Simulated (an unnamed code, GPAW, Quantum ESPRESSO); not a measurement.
# CdF2: valence-band photoemission, part 5 of 7

What would valence photoemission of CdF2 look like, and what sets its shape? Spin–orbit coupling is left out of the bands throughout.

unnamed code, Quantum ESPRESSO 7.5 and GPAW 26.7.0; DFT, LDA, plane-wave PAW, default files, scalar-relativistic (the session's first sound run).

So far, gap on the k-mesh (eV): step 2 (the base run, LDA) 2.81; step 3 (with PBEsol) 2.94; step 4 (a coarser DOS mesh, LDA) 2.81; step 5 (the same cell in Quantum ESPRESSO) 2.76.

## Step 7: Projected DOS and spectra

Level of this step: DFT, LDA, plane waves, ultrasoft GBRV pseudopotentials, scalar-relativistic (Quantum ESPRESSO).

projwfc.x splits the states by atom and shell, which the spectra need, since each shell has its own cross section.

projwfc.in

```
&projwfc
  prefix = 'pes'
  outdir = './tmp'
  filpdos = 'pes'
  ngauss = 0
  degauss = 0.00735
  DeltaE = 0.05
  Emin = -21.87
  Emax = 18.13
/
```

The run is started by

```
OMP_NUM_THREADS=1 mpirun -n 2 projwfc.x -nk 2 -in projwfc.in > projwfc.out
```

Output:

```text
[banner, memory and clock lines left out]
Program PROJWFC v.7.5 starts

          URL

     ./tmp/pes.save/

     IMPORTANT: XC functional enforced from input :
     Exchange-correlation= PZ
                           (   1   1   0   0   0   0   0)
     Any further DFT definition will be discarded
     Please, verify this is what you really want

     G-vector sticks info

     Check: negative core charge=   -0.000002

     negative rho (up, down):  2.174E-02 0.000E+00

     Gaussian broadening (read from input): ngauss,degauss=   0    0.007350

     Calling projwave ....

  Problem Sizes
  natomwfc =           17
  nbnd     =           23
  nkstot   =          104
  npwx     =         1158
  nkb      =           34

     Atomic states used for projection
     (read from pseudopotential files):

     state #   1: atom   1 (Cd ), wfc  1 (l=2 m= 1)
     state #   2: atom   1 (Cd ), wfc  1 (l=2 m= 2)
     state #   3: atom   1 (Cd ), wfc  1 (l=2 m= 3)
     state #   4: atom   1 (Cd ), wfc  1 (l=2 m= 4)
     state #   5: atom   1 (Cd ), wfc  1 (l=2 m= 5)
     state #   6: atom   1 (Cd ), wfc  2 (l=0 m= 1)
     state #   7: atom   1 (Cd ), wfc  3 (l=1 m= 1)
     state #   8: atom   1 (Cd ), wfc  3 (l=1 m= 2)
     state #   9: atom   1 (Cd ), wfc  3 (l=1 m= 3)
     state #  10: atom   2 (F  ), wfc  1 (l=0 m= 1)
     state #  11: atom   2 (F  ), wfc  2 (l=1 m= 1)
     state #  12: atom   2 (F  ), wfc  2 (l=1 m= 2)
     state #  13: atom   2 (F  ), wfc  2 (l=1 m= 3)
     state #  14: atom   3 (F  ), wfc  1 (l=0 m= 1)
     state #  15: atom   3 (F  ), wfc  2 (l=1 m= 1)
     state #  16: atom   3 (F  ), wfc  2 (l=1 m= 2)
     state #  17: atom   3 (F  ), wfc  2 (l=1 m= 3)

 k =   0.0000000000  0.0000000000  0.0000000000
==== e(   1) =   -16.13434 eV ====
     psi = 0.416*[#  10]+0.416*[#  14]+0.167*[#   6]
    |psi|^2 = 1.000
==== e(   2) =   -14.95926 eV ====
     psi = 0.500*[#  10]+0.500*[#  14]
    |psi|^2 = 0.999
==== e(   3) =    -1.25951 eV ====
     psi = 0.240*[#   2]+0.240*[#   3]+0.240*[#   5]+0.047*[#  11]+0.047*[#  12]
          +0.047*[#  13]+0.047*[#  15]+0.047*[#  16]+0.047*[#  17]
    |psi|^2 = 0.999
==== e(   4) =    -1.25951 eV ====
     psi = 0.240*[#   2]+0.240*[#   3]+0.240*[#   5]+0.047*[#  11]+0.047*[#  12]
          +0.047*[#  13]+0.047*[#  15]+0.047*[#  16]+0.047*[#  17]
    |psi|^2 = 0.999
==== e(   5) =    -1.25951 eV ====
     psi = 0.240*[#   2]+0.240*[#   3]+0.240*[#   5]+0.047*[#  11]+0.047*[#  12]
          +0.047*[#  13]+0.047*[#  15]+0.047*[#  16]+0.047*[#  17]
    |psi|^2 = 0.999
==== e(   6) =     0.03540 eV ====
     psi = 0.499*[#   1]+0.499*[#   4]
    |psi|^2 = 0.999
==== e(   7) =     0.03540 eV ====
     psi = 0.499*[#   1]+0.499*[#   4]
    |psi|^2 = 0.999
==== e(   8) =     3.31599 eV ====
     psi = 0.164*[#  11]+0.164*[#  12]+0.164*[#  13]+0.164*[#  15]+0.164*[#  16]
          +0.164*[#  17]+0.005*[#   7]+0.005*[#   8]+0.005*[#   9]
    |psi|^2 = 0.997
==== e(   9) =     3.31599 eV ====
     psi = 0.164*[#  11]+0.164*[#  12]+0.164*[#  13]+0.164*[#  15]+0.164*[#  16]
          +0.164*[#  17]+0.005*[#   7]+0.005*[#   8]+0.005*[#   9]
    |psi|^2 = 0.997
==== e(  10) =     3.31599 eV ====
     psi = 0.164*[#  11]+0.164*[#  12]+0.164*[#  13]+0.164*[#  15]+0.164*[#  16]
          +0.164*[#  17]+0.005*[#   7]+0.005*[#   8]+0.005*[#   9]
    |psi|^2 = 0.997
==== e(  11) =     3.89590 eV ====
     psi = 0.119*[#  11]+0.119*[#  12]+0.119*[#  13]+0.119*[#  15]+0.119*[#  16]
          +0.119*[#  17]+0.094*[#   2]+0.094*[#   3]+0.094*[#   5]
    |psi|^2 = 0.997
==== e(  12) =     3.89590 eV ====
     psi = 0.119*[#  11]+0.119*[#  12]+0.119*[#  13]+0.119*[#  15]+0.119*[#  16]
          +0.119*[#  17]+0.094*[#   2]+0.094*[#   3]+0.094*[#   5]
    |psi|^2 = 0.997
==== e(  13) =     3.89590 eV ====
     psi = 0.119*[#  11]+0.119*[#  12]+0.119*[#  13]+0.119*[#  15]+0.119*[#  16]
          +0.119*[#  17]+0.094*[#   2]+0.094*[#   3]+0.094*[#   5]
    |psi|^2 = 0.997
==== e(  14) =     7.10644 eV ====
     psi = 0.830*[#   6]+0.083*[#  10]+0.083*[#  14]
    |psi|^2 = 0.996
==== e(  15) =    16.62133 eV ====
     psi = 0.304*[#   7]+0.304*[#   8]+0.304*[#   9]+0.002*[#  11]+0.002*[#  12]
          +0.002*[#  13]+0.002*[#  15]+0.002*[#  16]+0.002*[#  17]
    |psi|^2 = 0.922
==== e(  16) =    16.62133 eV ====
     psi = 0.304*[#   7]+0.304*[#   8]+0.304*[#   9]+0.002*[#  11]+0.002*[#  12]
          +0.002*[#  13]+0.002*[#  15]+0.002*[#  16]+0.002*[#  17]
    |psi|^2 = 0.922
[...]
psi = 0.304*[#   7]+0.304*[#   8]+0.304*[#   9]+0.002*[#  11]+0.002*[#  12]
          +0.002*[#  13]+0.002*[#  15]+0.002*[#  16]+0.002*[#  17]
[...]
k =   0.0505076272  0.0505076272 -0.0505076272
[...]
psi = 0.414*[#  10]+0.414*[#  14]+0.152*[#   6]+0.007*[#   7]+0.007*[#   8]
          +0.007*[#   9]
[...]
psi = 0.499*[#  10]+0.499*[#  14]
[...]
psi = 0.240*[#   2]+0.240*[#   3]+0.240*[#   5]+0.046*[#  11]+0.046*[#  12]
          +0.046*[#  13]+0.046*[#  15]+0.046*[#  16]+0.046*[#  17]
[...]
psi = 0.240*[#   2]+0.240*[#   3]+0.240*[#   5]+0.046*[#  11]+0.046*[#  12]
          +0.046*[#  13]+0.046*[#  15]+0.046*[#  16]+0.046*[#  17]
[...]
psi = 0.240*[#   2]+0.240*[#   3]+0.240*[#   5]+0.046*[#  11]+0.046*[#  12]
          +0.046*[#  13]+0.046*[#  15]+0.046*[#  16]+0.046*[#  17]
[...]
psi = 0.498*[#   1]+0.498*[#   4]
[...]
psi = 0.498*[#   1]+0.498*[#   4]
[...]
+0.155*[#  17]+0.033*[#   6]+0.006*[#   2]+0.006*[#   3]+0.006*[#   5]
          +0.003*[#   7]+0.003*[#   8]+0.003*[#   9]+0.003*[#  10]+0.003*[#  14]

[...]
+0.162*[#  17]+0.005*[#   7]+0.005*[#   8]+0.005*[#   9]+0.002*[#   2]
          +0.002*[#   3]+0.002*[#   5]+0.001*[#   1]+0.001*[#   4]
[...]
+0.162*[#  17]+0.005*[#   7]+0.005*[#   8]+0.005*[#   9]+0.002*[#   2]
[...]
+0.122*[#  17]+0.087*[#   2]+0.087*[#   3]+0.087*[#   5]+0.003*[#   6]

[...]
+0.013*[#   9]+0.006*[#  11]+0.006*[#  12]+0.006*[#  13]+0.006*[#  15]
          +0.006*[#  16]+0.006*[#  17]
[...]
+0.003*[#  12]+0.003*[#  13]+0.003*[#  15]+0.003*[#  16]+0.003*[#  17]
          +0.001*[#  10]+0.001*[#  14]
[...]
psi = 0.002*[#   7]+0.002*[#   8]+0.002*[#   9]
[...]
psi = 0.003*[#   7]+0.003*[#   8]+0.003*[#   9]
[...]
psi = 0.003*[#   7]+0.003*[#   8]+0.003*[#   9]
[...]
k =   0.2525381361  0.2525381361 -0.2525381361
[...]
+0.002*[#   3]+0.002*[#   5]
[...]
+0.037*[#  16]+0.037*[#  17]
[...]
+0.020*[#  16]+0.020*[#  17]
[...]
psi = 0.008*[#   7]+0.008*[#   8]+0.008*[#   9]
[...]
psi = 0.008*[#   7]+0.008*[#   8]+0.008*[#   9]
[...]
+0.001*[#  16]+0.001*[#  17]
[...]
k =   0.3030457634  0.3030457634 -0.3030457634
[...]
k =  -0.3535533906 -0.3535533906  0.3535533906
[...]
k =   0.1010152545 -0.0000000000  0.0000000000
[...]
psi = 0.499*[#  10]+0.499*[#  14]
[...]
+0.001*[#  15]+0.001*[#  16]+0.001*[#  17]
[...]
psi = 0.499*[#   1]+0.499*[#   4]
[...]
psi = 0.005*[#   7]+0.005*[#   8]+0.005*[#   9]+0.001*[#   6]
[...]
k =   0.1515228817  0.0505076272 -0.0505076272
[...]
+0.003*[#  15]+0.003*[#  16]+0.003*[#  17]
[...]
psi = 0.498*[#   1]+0.498*[#   4]
[...]
psi = 0.009*[#   7]+0.009*[#   8]+0.009*[#   9]+0.002*[#   6]
[...]
psi = 0.005*[#   7]+0.005*[#   8]+0.005*[#   9]+0.002*[#   6]
[...]
psi = 0.016*[#   7]+0.016*[#   8]+0.016*[#   9]+0.003*[#   6]
[...]
k =   0.2020305089  0.1010152545 -0.1010152545
[...]
+0.001*[#   7]+0.001*[#   8]+0.001*[#   9]
[...]
psi = 0.014*[#   7]+0.014*[#   8]+0.014*[#   9]+0.006*[#   6]
[...]
psi = 0.007*[#   7]+0.007*[#   8]+0.007*[#   9]+0.003*[#   6]
[...]
k =   0.2525381361  0.1515228817 -0.1515228817
[...]
psi = 0.007*[#   7]+0.007*[#   8]+0.007*[#   9]+0.002*[#   6]
[...]
k =   0.3030457634  0.2020305089 -0.2020305089
[...]
k =   0.3535533906  0.2525381361 -0.2525381361
[...]
k =  -0.3030457634 -0.4040610178  0.4040610178
[...]
psi = 0.001*[#   6]
[...]
k =  -0.2525381361 -0.3535533906  0.3535533906
[...]
k =  -0.2020305089 -0.3030457634  0.3030457634
[...]
k =  -0.1515228817 -0.2525381361  0.2525381361
[...]
psi = 0.006*[#   7]+0.006*[#   8]+0.006*[#   9]+0.002*[#   6]
[...]
k =  -0.1010152545 -0.2020305089  0.2020305089
[...]
+0.003*[#   7]+0.003*[#   8]+0.003*[#   9]
[...]
psi = 0.011*[#   7]+0.011*[#   8]+0.011*[#   9]+0.007*[#   6]
[...]
psi = 0.004*[#   7]+0.004*[#   8]+0.004*[#   9]+0.002*[#   6]
[...]
k =  -0.0505076272 -0.1515228817  0.1515228817
[...]
+0.004*[#  15]+0.004*[#  16]+0.004*[#  17]
[...]
psi = 0.008*[#   7]+0.008*[#   8]+0.008*[#   9]+0.004*[#   6]
[...]
psi = 0.010*[#   7]+0.010*[#   8]+0.010*[#   9]+0.004*[#   6]
[...]
k =   0.0000000000 -0.1010152545  0.1010152545
[...]
psi = 0.498*[#  10]+0.498*[#  14]
[...]
+0.002*[#  15]+0.002*[#  16]+0.002*[#  17]
[...]
psi = 0.497*[#   1]+0.497*[#   4]
[...]
[... cut ...]
[...]
psi = 0.002*[#   7]+0.002*[#   8]+0.002*[#   9]
[...]
k =  -0.0505076272 -0.5555838995  0.6565991540
[...]
+0.007*[#   2]+0.007*[#   3]+0.007*[#   5]
[...]
psi = 0.001*[#   7]+0.001*[#   8]+0.001*[#   9]
[...]
psi = 0.002*[#   7]+0.002*[#   8]+0.002*[#   9]
[...]
psi = 0.002*[#   7]+0.002*[#   8]+0.002*[#   9]
[...]
k =   0.0000000000 -0.5050762723  0.6060915267
[...]
+0.001*[#   2]+0.001*[#   3]+0.001*[#   5]
[...]
+0.034*[#   9]+0.003*[#   6]
[...]
+0.007*[#  14]
[...]
+0.008*[#  17]
[...]
+0.008*[#  10]+0.008*[#  14]
[...]
+0.009*[#  14]
[...]
psi = 0.003*[#   7]+0.003*[#   8]+0.003*[#   9]
[...]
psi = 0.001*[#   7]+0.001*[#   8]+0.001*[#   9]
[...]
k =  -0.7071067812  0.1010152545  0.0000000000
[...]
+0.004*[#   7]+0.004*[#   8]+0.004*[#   9]
[...]
+0.003*[#   8]+0.003*[#   9]
[...]
+0.018*[#  13]+0.018*[#  15]+0.018*[#  16]+0.018*[#  17]
[...]
+0.018*[#  13]+0.018*[#  15]+0.018*[#  16]+0.018*[#  17]
[...]
+0.002*[#   9]+0.001*[#   6]
[...]
+0.009*[#  14]+0.002*[#   7]+0.002*[#   8]+0.002*[#   9]
[...]
+0.012*[#   8]+0.012*[#   9]
[...]
+0.021*[#   3]+0.021*[#   5]+0.003*[#  10]+0.003*[#  14]
[...]
+0.029*[#   9]+0.027*[#   6]
[...]
+0.166*[#  17]
[...]
+0.003*[#   8]+0.003*[#   9]+0.002*[#  10]+0.002*[#  14]
[...]
+0.149*[#  17]+0.036*[#   2]+0.036*[#   3]+0.036*[#   5]
[...]
+0.034*[#  16]+0.034*[#  17]
[...]
+0.002*[#  11]+0.002*[#  12]+0.002*[#  13]+0.002*[#  15]+0.002*[#  16]
          +0.002*[#  17]
[...]
+0.006*[#  12]+0.006*[#  13]+0.006*[#  15]+0.006*[#  16]+0.006*[#  17]

[...]
psi = 0.284*[#   7]+0.284*[#   8]+0.284*[#   9]+0.021*[#  11]+0.021*[#  12]
          +0.021*[#  13]+0.021*[#  15]+0.021*[#  16]+0.021*[#  17]+0.004*[#  10]
          +0.004*[#  14]
[...]
psi = 0.222*[#   7]+0.222*[#   8]+0.222*[#   9]+0.018*[#  11]+0.018*[#  12]
          +0.018*[#  13]+0.018*[#  15]+0.018*[#  16]+0.018*[#  17]+0.003*[#   6]

[...]
psi = 0.003*[#   7]+0.003*[#   8]+0.003*[#   9]
[...]
==== e(  22) =    27.20678 eV ====
     psi = 0.002*[#   7]+0.002*[#   8]+0.002*[#   9]
    |psi|^2 = 0.006
==== e(  23) =    31.39144 eV ====

    |psi|^2 = 0.000

 k =   0.4040610178  0.2020305089  0.0000000000
==== e(   1) =   -15.76945 eV ====
     psi = 0.415*[#  10]+0.415*[#  14]+0.045*[#   7]+0.045*[#   8]+0.045*[#   9]
          +0.031*[#   6]
    |psi|^2 = 1.000
==== e(   2) =   -15.26310 eV ====
     psi = 0.481*[#  10]+0.481*[#  14]+0.008*[#   7]+0.008*[#   8]+0.008*[#   9]
          +0.004*[#   2]+0.004*[#   3]+0.004*[#   5]
    |psi|^2 = 0.999
==== e(   3) =    -0.85714 eV ====
     psi = 0.192*[#   2]+0.192*[#   3]+0.192*[#   5]+0.073*[#   1]+0.073*[#   4]
          +0.042*[#  11]+0.042*[#  12]+0.042*[#  13]+0.042*[#  15]+0.042*[#  16]
          +0.042*[#  17]+0.008*[#   7]+0.008*[#   8]+0.008*[#   9]
    |psi|^2 = 0.999
==== e(   4) =    -0.76673 eV ====
     psi = 0.259*[#   2]+0.259*[#   3]+0.259*[#   5]+0.036*[#  11]+0.036*[#  12]
          +0.036*[#  13]+0.036*[#  15]+0.036*[#  16]+0.036*[#  17]+0.002*[#   7]
          +0.002*[#   8]+0.002*[#   9]
    |psi|^2 = 0.999
==== e(   5) =    -0.33316 eV ====
     psi = 0.375*[#   1]+0.375*[#   4]+0.025*[#  11]+0.025*[#  12]+0.025*[#  13]
          +0.025*[#  15]+0.025*[#  16]+0.025*[#  17]+0.024*[#   2]+0.024*[#   3]
          +0.024*[#   5]+0.018*[#   6]+0.001*[#  10]+0.001*[#  14]
    |psi|^2 = 0.998
==== e(   6) =    -0.15729 eV ====
     psi = 0.289*[#   2]+0.289*[#   3]+0.289*[#   5]+0.019*[#  11]+0.019*[#  12]
          +0.019*[#  13]+0.019*[#  15]+0.019*[#  16]+0.019*[#  17]+0.008*[#  10]
          +0.008*[#  14]
    |psi|^2 = 0.999
```

Numbers from this step:

- gap from the DOS mesh: 2.76 eV
- share of occupied states in no projected shell: 0.0019 of the occupied states in the window

The DOS has structure finer than the step of the table below, so its rows give means over 1 eV, whole bins alone (the curve runs from -20.8 to 13.7 eV). Peaks (eV: height): total -19.9: 6.66, -5.2: 9.74, -4.3: 14.2, -0.5: 11.2; F 2p -5.2: 2.37, -2.0: 3.76, -0.5: 9.46; Cd 4d -5.2: 7.08, -4.3: 13.5, -0.5: 1.72; Cd 5p -20.0: 0.679, 9.7: 1.42, 12.7: 1.83, 13.4: 2; Cd 5s -3.5: 0.487, 7.0: 0.798, 7.6: 0.918, 9.8: 0.322.

DOS against E, zero at the valence-band maximum; means over each step; values in states/eV/cell:

| E (eV) | total | F 2p | Cd 4d | Cd 5p | Cd 5s | F 2s |
| --- | --- | --- | --- | --- | --- | --- |
| -20 | 3.70 | 0.00221 | 0.0298 | 0.312 | 0.0577 | 3.29 |
| -19 | 0.286 | 2.4e-4 | 0.00242 | 0.00263 | 1.5e-4 | 0.280 |
| -18 | 0 | 0 | 0 | 0 | 0 | 0 |
| -17 | 0 | 0 | 0 | 0 | 0 | 0 |
| -16 | 0 | 0 | 0 | 0 | 0 | 0 |
| -15 | 0 | 0 | 0 | 0 | 0 | 0 |
| -14 | 0 | 0 | 0 | 0 | 0 | 0 |
| -13 | 0 | 0 | 0 | 0 | 0 | 0 |
| -12 | 0 | 0 | 0 | 0 | 0 | 0 |
| -11 | 0 | 0 | 0 | 0 | 0 | 0 |
| -10 | 0 | 0 | 0 | 0 | 0 | 0 |
| -9 | 0 | 0 | 0 | 0 | 0 | 0 |
| -8 | 0 | 0 | 0 | 0 | 0 | 0 |
| -7 | 0 | 0 | 0 | 0 | 0 | 0 |
| -6 | 0.168 | 0.0459 | 0.121 | 5.9e-4 | 5.8e-4 | 3.6e-5 |
| -5 | 5.57 | 1.15 | 4.30 | 0.0593 | 0.0420 | 0.00885 |
| -4 | 4.50 | 0.379 | 4.03 | 0.0108 | 0.0511 | 0.0197 |
| -3 | 2.13 | 1.46 | 0.335 | 0.0678 | 0.245 | 0.0162 |
| -2 | 3.66 | 2.91 | 0.393 | 0.289 | 0.0312 | 0.0308 |
| -1 | 2.61 | 2.22 | 0.281 | 0.0768 | 0.00491 | 0.0178 |
| 0 | 3.37 | 2.86 | 0.490 | 0.00509 | 3.0e-4 | 0.00191 |
| 1 | 0 | 0 | 0 | 0 | 0 | 0 |
| 2 | 0 | 0 | 0 | 0 | 1.4e-6 | 0 |
| 3 | 0.0338 | 0.00236 | 0 | 0.00281 | 0.0232 | 0.00525 |
| 4 | 0.105 | 0.0144 | 9.7e-5 | 0.0166 | 0.0584 | 0.0147 |
| 5 | 0.239 | 0.0439 | 3.4e-4 | 0.0466 | 0.119 | 0.0283 |
| 6 | 0.387 | 0.0790 | 5.6e-4 | 0.0691 | 0.203 | 0.0337 |
| 7 | 0.907 | 0.190 | 9.6e-4 | 0.0787 | 0.596 | 0.0363 |
| 8 | 0.329 | 0.0673 | 2.6e-4 | 0.00757 | 0.246 | 0.00309 |
| 9 | 0.370 | 0.0463 | 5.8e-4 | 0.240 | 0.0278 | 0.0302 |
| 10 | 1.41 | 0.122 | 0.00318 | 0.866 | 0.198 | 0.0847 |
| 11 | 0.431 | 0.0295 | 7.6e-4 | 0.270 | 0.0353 | 0.0148 |
| 12 | 0.728 | 0.0527 | 0.00109 | 0.524 | 0.0176 | 0.0259 |
| 13 | 1.93 | 0.132 | 9.5e-4 | 1.59 | 0.0163 | 0.0222 |

[end of part 5 of 7]

[Logs are printed without paths, hosts, clocks, repeated set-up lines and the standing remarks that a program may print on its own settings, such as how far it seeks lower states.]

[Hosts, paths, dates, database ids (printed as entryN), source tags and the programs' standing remarks are cut or masked in the printed files.]

[Maps of the electrostatic potential energy from the unnamed code leave out the sawtooth potential of an applied field or a dipole correction, so their vacuum need not be flat; work functions include it.]

[Peak lists hold at most the 14 tallest peaks of each spectrum; further lines can be left out.]
